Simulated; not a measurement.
## The self-interstitial Sn_i (4-fold void) in SnO2 (P4_2/mnm) at charge +2

Wanted: the geometry of Sn_i (4-fold void) at charge +2 in SnO2 (P4_2/mnm), and the states that it brings. We take a cell of 72 host atoms with 1 Sn put in.

Main program and level: unnamed code; plane-wave PAW DFT, PBEsol; relaxation and single points of a defect supercell at fixed charge in a uniform background.

### Step 1. Starting point

The cell holds 73 atoms: 25 Sn and 48 O. Cell: a = 9.537 Å, b = 9.538 Å, c = 9.634 Å, α = 90.0°, β = 90.0°, γ = 90.0°. It derives from SnO2 (space group P4_2/mnm). Nearest the centre at fractional (0.250, 0.000, 0.727): Sn73 at 0.00 Å, O15 at 1.82 Å, O36 at 1.82 Å, O35 at 2.01 Å, O16 at 2.01 Å, Sn14 at 2.45 Å, Sn50 at 2.45 Å, Sn31 at 2.60 Å. The cell carries charge +2.

As a file:

```xyz
73
Lattice="9.5366 0.0000 0.0000 0.0000 9.5379 0.0000 0.0000 0.0000 9.6341" Properties=species:S:1:pos:R:3 pbc="T T T"
Sn    2.3841    2.3845    1.6057
Sn    0.0000    0.0000    0.0000
O     1.4603    1.4609    0.0000
O     3.8444    0.9235    1.6057
O     0.9239    3.8454    1.6057
O     3.3080    3.3080    0.0000
Sn    2.3841    2.3845    4.8171
Sn    0.0000    0.0000    3.2114
O     1.4603    1.4609    3.2114
O     3.8444    0.9235    4.8171
O     0.9239    3.8454    4.8171
O     3.3080    3.3080    3.2114
Sn    2.3841    2.3845    8.0284
Sn    0.0000    0.0000    6.4228
O     1.4603    1.4609    6.4228
O     3.8444    0.9235    8.0284
O     0.9239    3.8454    8.0284
O     3.3080    3.3080    6.4228
Sn    2.3841    7.1534    1.6057
Sn    0.0000    4.7689    0.0000
O     1.4603    6.2299    0.0000
O     3.8444    5.6925    1.6057
O     0.9239    8.6143    1.6057
O     3.3080    8.0770    0.0000
Sn    2.3841    7.1534    4.8171
Sn    0.0000    4.7689    3.2114
O     1.4603    6.2299    3.2114
O     3.8444    5.6925    4.8171
O     0.9239    8.6143    4.8171
O     3.3080    8.0770    3.2114
Sn    2.3841    7.1534    8.0284
Sn    0.0000    4.7689    6.4228
O     1.4603    6.2299    6.4228
O     3.8444    5.6925    8.0284
O     0.9239    8.6143    8.0284
O     3.3080    8.0770    6.4228
Sn    7.1524    2.3845    1.6057
Sn    4.7683    0.0000    0.0000
O     6.2286    1.4609    0.0000
O     8.6127    0.9235    1.6057
O     5.6921    3.8454    1.6057
O     8.0763    3.3080    0.0000
Sn    7.1524    2.3845    4.8171
Sn    4.7683    0.0000    3.2114
O     6.2286    1.4609    3.2114
O     8.6127    0.9235    4.8171
O     5.6921    3.8454    4.8171
O     8.0763    3.3080    3.2114
Sn    7.1524    2.3845    8.0284
Sn    4.7683    0.0000    6.4228
O     6.2286    1.4609    6.4228
O     8.6127    0.9235    8.0284
O     5.6921    3.8454    8.0284
O     8.0763    3.3080    6.4228
Sn    7.1524    7.1534    1.6057
Sn    4.7683    4.7689    0.0000
O     6.2286    6.2299    0.0000
O     8.6127    5.6925    1.6057
O     5.6921    8.6143    1.6057
O     8.0763    8.0770    0.0000
Sn    7.1524    7.1534    4.8171
Sn    4.7683    4.7689    3.2114
O     6.2286    6.2299    3.2114
O     8.6127    5.6925    4.8171
O     5.6921    8.6143    4.8171
O     8.0763    8.0770    3.2114
Sn    7.1524    7.1534    8.0284
Sn    4.7683    4.7689    6.4228
O     6.2286    6.2299    6.4228
O     8.6127    5.6925    8.0284
O     5.6921    8.6143    8.0284
O     8.0763    8.0770    6.4228
Sn    2.3841    0.0000    7.0045
```

Known beforehand: the electronic dielectric constant, (4.60, 4.60, 4.91), and the static one, (13.48, 13.48, 10.41), from a response run on this crystal (DFPT, PBEsol) at that run's own cell.

The cell's shortest repeat is 9.5 Å.

### Step 2. Relaxing the atoms, PBEsol

Random displacements of about 0.05 Å break the site symmetry at the start, so that the relaxation can reach a distorted minimum if there is one. Forces are taken at one point at (¼, ¼, ¼). The cell holds 2 electrons fewer than the neutral one, with a uniform background that keeps it neutral on the whole.

The input, qp2.relax/input.yaml:

```yaml
crystal:
  lattice:
    - [4.76829321, 0.0, 0.0]
    - [0.0, 4.76893569, 0.0]
    - [0.0, 0.0, 3.21137958]
  atoms:
    - { symbol: Sn, position: [0.5, 0.5, 0.5] }
    - { symbol: Sn, position: [0.0, 0.0, 0.0] }
    - { symbol: O, position: [0.3062512, 0.30634092, 0.0] }
    - { symbol: O, position: [0.8062512, 0.19365908, 0.5] }
    - { symbol: O, position: [0.1937488, 0.80634092, 0.5] }
    - { symbol: O, position: [0.6937488, 0.69365908, 0.0] }
  supercell: [2, 2, 3]
  defects: [{ interstitial: { symbol: Sn, position: [0.25, 0.0, 0.727055] } }]
total_charge: 2
basis:
  ecutwfc: 420
  xc_grid: 2
hamiltonian:
  xc: pbesol
  pseudopotentials: { kind: paw, paw: { folder: soft_1 }, xc_functional: pbe }
kpoints:
  mp_grid: { grid: [1, 1, 1], shift: [0.25, 0.25, 0.25] }
scf:
  occupations: { method: fixed }
  max_iter: 60
output:
  forces: true
  charged_corrections: { epsilon: [4.6, 4.6, 4.91], static_epsilon: [13.48, 13.48, 10.41] }
relax:
  f_tol: 0.02
  max_steps: 80
  random_displacement: { amplitude: 0.05, seed: 3763 }
checkpoint:
  write: "../qp2.relax.run"
  compress: false
  write_wavefunctions: true
  write_every: 100000
```

Launch:

```console
> dft run input.yaml --threads 4 --pin off --max-ram 15073MiB --backend cpu --events-out ev --progress --plain --runs-dir out
```

Numbers of over 12 decimals in the logs are rounded to 6 here.

Log:

```text
[... repeated set-up lines and file paths are left out, and long positions are rounded to six places ...]
Engine: dft, aarch64-unknown-linux-gnu
Pseudopotentials: kind: paw
Pseudopotential: Sn, paw, valence charge 14, recommended cutoff 420 eV (normal), soft_1/Sn.paw
Pseudopotential: O, paw, valence charge 6, recommended cutoff 420 eV (normal), soft_1/O.paw
Functional definition: PBEsol
  exchange = pbesol_x
  correlation = pbesol_c
Crystal: 73 atoms, lattice volume = 876.309 Å³
Basis set: ecut = 420 eV, 17113 PW (Γ), exchange–correlation on 128×128×144 points (8 copies of the dense FFT grid, shifted against one another)
Bands: 391, of which v1, the nominal top of the filled ones, is band 318 counted from 1 (317 counted from 0)
Symmetry: 1 space group operations
k-points: 1
Non-local potential: Sn, projectors of the file, l = 0: 2, l = 1: 2, l = 2: 2, l = 3: 1
Non-local potential: O, projectors of the file, l = 0: 2, l = 1: 2, l = 2: 1
PAW form: soft (Blöchl's): semilocal exchange-correlation on the pseudo side does not see the compensation charge
PAW frozen core: Sn, regenerated for the run's functional, and the local potential with it (the file was generated under x = pbe(κ = 0.804, μ = 0.219515), c = pbe(β = 0.066725))
PAW frozen core: O, regenerated for the run's functional, and the local potential with it (the file was generated under x = pbe(κ = 0.804, μ = 0.219515), c = pbe(β = 0.066725))
PAW one-centre angular grid: Sn, 590 points (default); XC on 64 Gauss nodes
PAW one-centre angular grid: O, 110 points (default); XC on 64 Gauss nodes
Initial density: superposition of atomic densities (chi_scale 0.1, normalization cell, long waves kept (reshape's long-wave potential 0.46 eV rms))
Initial wavefunctions: pseudopotential atomic-orbital guess
Functional: x = pbesol(κ = 0.804, μ = 0.123457), c = pbesol(β = 0.046)
SCF iter   1: F=—  HF=-175687.870838 eV  |F-HF|=—  |Δ(HF+E_count)|=         —  Δρ=7.37e-2  dr2=3.72e1  ethr=3.10e-3  ⟨swp⟩=5.0  Hψ=1280  notcnv=0  defer=71
preconditioner: auto → Resta (q_TF=auto, 2.586 Å⁻¹)  ε∞=3.5  [insulator: Δε(μ)=1.580 eV  Ē_g=19.966 eV  n_scr=250 (ndim 8)  ℏωp=31.6 eV  f_vac=0.000  ε∞_Penn≈3.5]
SCF iter   2: F=—  HF=-175679.460008 eV  |F-HF|=—  |Δ(HF+E_count)|=    8.41e0  Δρ=3.57e-2  dr2=6.60e0  ethr=3.10e-3  ⟨swp⟩=2.0  Hψ=750  notcnv=0  defer=70
SCF iter   3: F=—  HF=-175678.186326 eV  |F-HF|=—  |Δ(HF+E_count)|=    1.27e0  Δρ=1.09e-2  dr2=1.02e0  ethr=1.04e-3  ⟨swp⟩=3.0  Hψ=602  notcnv=0  defer=70
SCF iter   4: F=—  HF=-175678.048797 eV  |F-HF|=—  |Δ(HF+E_count)|=   1.38e-1  Δρ=3.13e-3  dr2=7.20e-2  ethr=1.60e-4  ⟨swp⟩=2.0  Hψ=473  notcnv=0  defer=71
SCF iter   5: F=—  HF=-175678.065859 eV  |F-HF|=—  |Δ(HF+E_count)|=   1.71e-2  Δρ=1.77e-3  dr2=2.47e-2  ethr=1.13e-5  ⟨swp⟩=3.0  Hψ=744  notcnv=0  defer=71
SCF iter   6: F=—  HF=-175678.065804 eV  |F-HF|=—  |Δ(HF+E_count)|=   5.51e-5  Δρ=6.29e-4  dr2=2.84e-3  ethr=3.88e-6  ⟨swp⟩=3.0  Hψ=645  notcnv=0  defer=71
SCF iter   7: F=—  HF=-175678.068394 eV  |F-HF|=—  |Δ(HF+E_count)|=   2.59e-3  Δρ=2.81e-4  dr2=6.24e-4  ethr=4.47e-7  ⟨swp⟩=2.0  Hψ=643  notcnv=0  defer=71
SCF iter   8: F=—  HF=-175678.068373 eV  |F-HF|=—  |Δ(HF+E_count)|=   2.01e-5  Δρ=7.07e-5  dr2=3.70e-5  ethr=9.81e-8  ⟨swp⟩=2.0  Hψ=641  notcnv=0  defer=71
SCF iter   9: F=-175678.068395 eV  HF=-175678.068393 eV  |F-HF|=1.85e-6  |Δ(HF+E_count)|=   1.92e-5  Δρ=2.38e-5  dr2=4.75e-6  ethr=1.57e-9  ⟨swp⟩=4.0  Hψ=1176  notcnv=0
SCF 1 converged in 9 iterations: F = -175678.068395 eV  dr2 = 4.75e-6
  greatest PAW one-centre occupation: 0.997 electrons in one spin orbital (limit 2), on the Sn atom at site 13 (counted from 0), in its partial waves of l = 2
relax step   1: F+E_penalty+E_count = -175678.06839454 eV  Δ(F+E_penalty+E_count) = +0.000e0 eV  max|allowed force component| = 1.014e1 eV/Å  Δτ_max = 0.0000 Å  (9 SCF iters, dr2 threshold 1.00e-5 eV, accepted)
[... the SCF cycles and remarks between the steps are left out from here to the last step ...]
relax step   2: F+E_penalty+E_count = -175685.03792604 eV  Δ(F+E_penalty+E_count) = -6.970e0 eV  max|allowed force component| = 3.196e0 eV/Å  Δτ_max = 0.1948 Å  (7 SCF iters, dr2 threshold 1.00e-4 eV, accepted)
relax step   3: F+E_penalty+E_count = -175686.96792568 eV  Δ(F+E_penalty+E_count) = -1.930e0 eV  max|allowed force component| = 5.028e-1 eV/Å  Δτ_max = 0.1754 Å  (7 SCF iters, dr2 threshold 1.00e-4 eV, accepted)
relax step   4: F+E_penalty+E_count = -175687.42518054 eV  Δ(F+E_penalty+E_count) = -4.573e-1 eV  max|allowed force component| = 8.451e-1 eV/Å  Δτ_max = 0.2000 Å  (7 SCF iters, dr2 threshold 1.58e-5 eV, accepted)
relax step   5: F+E_penalty+E_count = -175687.68312530 eV  Δ(F+E_penalty+E_count) = -2.579e-1 eV  max|allowed force component| = 5.569e-1 eV/Å  Δτ_max = 0.2000 Å  (6 SCF iters, dr2 threshold 4.46e-5 eV, accepted)
relax step   6: F+E_penalty+E_count = -175687.79681285 eV  Δ(F+E_penalty+E_count) = -1.137e-1 eV  max|allowed force component| = 2.454e-2 eV/Å  Δτ_max = 0.1910 Å  (6 SCF iters, dr2 threshold 1.00e-4 eV, accepted)
relax step   7: F+E_penalty+E_count = -175687.79684619 eV  Δ(F+E_penalty+E_count) = -3.334e-5 eV  max|allowed force component| = 2.468e-2 eV/Å  Δτ_max = 0.0000 Å  (5 SCF iters, accepted)
SCF iter   1: F=—  HF=-175687.797720 eV  |F-HF|=—  |Δ(HF+E_count)|=         —  Δρ=1.39e-3  dr2=5.37e-3  ethr=1.71e-5  ⟨swp⟩=5.0  Hψ=750  notcnv=0  defer=71
SCF iter   2: F=—  HF=-175687.796946 eV  |F-HF|=—  |Δ(HF+E_count)|=   7.74e-4  Δρ=7.01e-4  dr2=1.51e-3  ethr=8.45e-7  ⟨swp⟩=2.0  Hψ=445  notcnv=0  defer=71
SCF iter   3: F=—  HF=-175687.796799 eV  |F-HF|=—  |Δ(HF+E_count)|=   1.47e-4  Δρ=1.49e-4  dr2=1.66e-4  ethr=2.38e-7  ⟨swp⟩=2.0  Hψ=640  notcnv=0  defer=70
SCF iter   4: F=—  HF=-175687.796783 eV  |F-HF|=—  |Δ(HF+E_count)|=   1.56e-5  Δρ=9.45e-5  dr2=6.70e-5  ethr=2.61e-8  ⟨swp⟩=2.0  Hψ=639  notcnv=0  defer=69
SCF iter   5: F=—  HF=-175687.797798 eV  |F-HF|=—  |Δ(HF+E_count)|=   1.01e-3  Δρ=2.46e-5  dr2=4.79e-6  ethr=1.05e-8  ⟨swp⟩=2.0  Hψ=507  notcnv=0  defer=69
SCF iter   6: F=—  HF=-175687.797798 eV  |F-HF|=—  |Δ(HF+E_count)|=   1.44e-7  Δρ=1.32e-5  dr2=1.32e-6  ethr=7.53e-10  ⟨swp⟩=2.0  Hψ=640  notcnv=0  defer=69
SCF iter   7: F=-175687.797798 eV  HF=-175687.797798 eV  |F-HF|=4.01e-8  |Δ(HF+E_count)|=   1.78e-8  Δρ=3.82e-6  dr2=9.88e-8  ethr=1.57e-11  ⟨swp⟩=3.0  Hψ=1498  notcnv=0
SCF 8 converged in 7 iterations: F = -175687.797798 eV  dr2 = 9.88e-8
relax step   8: F+E_penalty+E_count = -175687.79779832 eV  Δ(F+E_penalty+E_count) = -9.521e-4 eV  max|allowed force component| = 1.710e-2 eV/Å  Δτ_max = 0.0132 Å  (7 SCF iters, accepted)
NSCF: frozen V_eff on 1 k-points
the band table was solved once a step of the walk had ended and its energy, with any forces and stress, was formed, with the checks that follow a solve (1670 applications of the Hamiltonian). They found nothing against the state; [...]
SCF converged after 7 iterations
Free energy (F): -175687.797798 eV
Harris-Foulkes:  -175687.797798 eV  (|F-HF|=4.01e-8)
Internal energy: -175687.797798 eV  (E = F + TS)
E sigma→0 (E₀):  -175687.797798 eV
Fermi energy:    11.410746 eV
--- Per-component energies (eV) ---
  E_band       = -1429.325956
  E_kinetic    = 12355.661487
  E_local      = -38779.519968  (includes V_loc(G=0)·N_el)
  E_nonlocal   = 6216.586844
  E_hartree    = 17714.220913
  E_xc         = -6483.508884
  E_vxc        = -6339.048460  (∫ρ·V_xc dr)
  E_paw        = -115041.267401  (= ΣΔE_a)
  E_vpaw       = -10311.499290  (= ΣTr[D̂ρ^β])
  E_aug_tail   = 0.046118  (compensation charges beyond the density's cutoff)
  E_ewald      = -51678.831715
  E_core_change = 8.814808  (= ΣΔE_core)
  E_smearing   = -0.000000  (= −TS)
  E_closure    = 0.000000  (closes the sum)
  E_deformation_potential = 36.048351  (in the stress; not in F)
  Σ components = -175687.797798   (vs F -175687.797798, Δ=0.00e0)
--- Forces (eV/Å), atoms counted from 1 ---
  atom   1  Sn    -0.00248125    -0.00630816     0.00206422
  atom   2  Sn     0.00074540     0.00627658    -0.00352789
  [... 10 atoms left out ...]
  atom  13  Sn    -0.00124701    -0.00761144    -0.01298319
  atom  14  Sn     0.00230642    -0.00003166     0.00339199
  atom  15  O      0.00401541     0.00084444     0.00449595
  atom  16  O      0.01024438     0.00418791     0.00532094
  [... 12 atoms left out ...]
  atom  29  O     -0.00360258    -0.00237719     0.00263400
  [... 1 atom left out ...]
  atom  31  Sn    -0.00139253     0.00858316    -0.01709932
  [... 3 atoms left out ...]
  atom  35  O     -0.01077703    -0.01029149     0.01062707
  atom  36  O      0.00003149    -0.00208063     0.00207795
  [... 13 atoms left out ...]
  atom  50  Sn    -0.01195418    -0.00125652     0.00171910
  [... 22 atoms left out ...]
  atom  73  Sn     0.00183928    -0.00164995    -0.00062854
  max |Σ_I F_I| component: 1.94e-5 eV/Å
--- Charged-cell corrections in eV (Makov–Payne, q = +2.000 e, ε = [13.480, 13.480, 10.410]) ---
  F (periodic)     = -175687.797798  (uncorrected; the corrections below are reported, never added to it)
  E_corr1          = +0.685827  (monopole, q²α_M/2ε̄L, of the cell on which ε is isotropic)
  F Makov-Payne    = -175687.111971  (F + E_corr1; no measured alignment; for a localised charge, not one spread in a band: unchecked)
  no potential alignment in this run, which stands beside a crystal: run the host's input off dft write-host-input, and read the two finished runs by dft place-levels (neither reads a slab, a wire or a sheet, whose cell leaves a vacuum)
--- Band table (eV) ---
  k-point 0: bands = ["-12.0264", "-11.6680", "-11.4998", "-11.4495", [... 383 left out ...] "20.1828", "20.2329", "20.2748", "20.3608"]
--- Relaxed structure (8 steps of the walk, 8 accepted, 0 SCFs on fresh bases) ---
  F+E_penalty+E_count = -175687.79779832 eV   max|allowed force component| = 1.710e-2 eV/Å
  atoms:
    - { symbol: Sn, position: [0.247252, 0.247993, 0.167794] }
    - { symbol: Sn, position: [0.004789, 0.001288, 0.002532] }
    [... 10 atoms left out ...]
    - { symbol: Sn, position: [0.253712, 0.271798, 0.841035] }
    - { symbol: Sn, position: [-0.048447, 0.013075, 0.667937] }
    - { symbol: O, position: [0.134610, 0.173661, 0.667034] }
    - { symbol: O, position: [0.391199, 0.085424, 0.814278] }
    [... 12 atoms left out ...]
    - { symbol: O, position: [0.108334, 0.914307, 0.521275] }
    [... 1 atom left out ...]
    - { symbol: Sn, position: [0.246182, 0.728249, 0.841114] }
    [... 3 atoms left out ...]
    - { symbol: O, position: [0.108663, 0.914687, 0.814326] }
    - { symbol: O, position: [0.364947, 0.826277, 0.668576] }
    [... 13 atoms left out ...]
    - { symbol: Sn, position: [0.548045, -0.013070, 0.668092] }
    [... 22 atoms left out ...]
    - { symbol: Sn, position: [0.249781, -3.5263802819481884e-5, 0.667652] }
```

It took 2.2 min on 4 threads of Arm Neoverse V2, shared host; peak memory 2.1 GiB; 8.3 min of CPU time.

The steps of the relaxation:

```
step  energy less that of the first step (eV)  largest force component (eV/Å)
   1                                   0.0000                         10.1376
   2                                  -6.9695                          3.1958
   3                                  -8.8995                          0.5028
   4                                  -9.3568                          0.8451
   5                                  -9.6147                          0.5569
   6                                  -9.7284                          0.0245
   7                                  -9.7285                          0.0247
   8                                  -9.7294                          0.0171
```

The atoms that moved most (Å, from the sites as typed, ahead of the random displacement, the mean shift of all atoms taken out):

```
atom      dx      dy      dz  length
Sn73  -0.001   0.000  -0.576   0.576
Sn14  -0.460   0.125   0.009   0.477
Sn50   0.460  -0.124   0.010   0.476
 O15  -0.175   0.196   0.000   0.263
 O36   0.174  -0.195   0.015   0.262
 O10  -0.113  -0.108   0.202   0.255
 O29   0.111   0.107   0.201   0.253
 O35   0.114   0.110  -0.187   0.245
```

The largest force component ends at 0.0171 eV/Å, within the tolerance of 0.02 eV/Å. The energy fell by 9.73 eV, counted from the randomly displaced start.

Neighbours of Sn73 at the end:

```
atom  distance (Å)
 O36         1.988
 O15         1.988
 O10         2.114
 O35         2.114
 O29         2.116
 O16         2.116
Sn14         2.847
Sn50         2.847
```

(Continued in part 2 of 2.)

[Logs are printed without paths, hosts, clocks, repeated set-up lines and the standing remarks that a program may print on its own settings, such as how far it seeks lower states.]

[Hosts, paths, dates, database ids (printed as entryN), source tags and the programs' standing remarks are cut or masked in the printed files.]

[A defect's name tells the site on which it was built; relaxed atoms can leave that site.]

[For some hosts the program warned that the k-mesh of the response run may be too coarse for force constants and the static dielectric constant; such warnings are not shown here.]
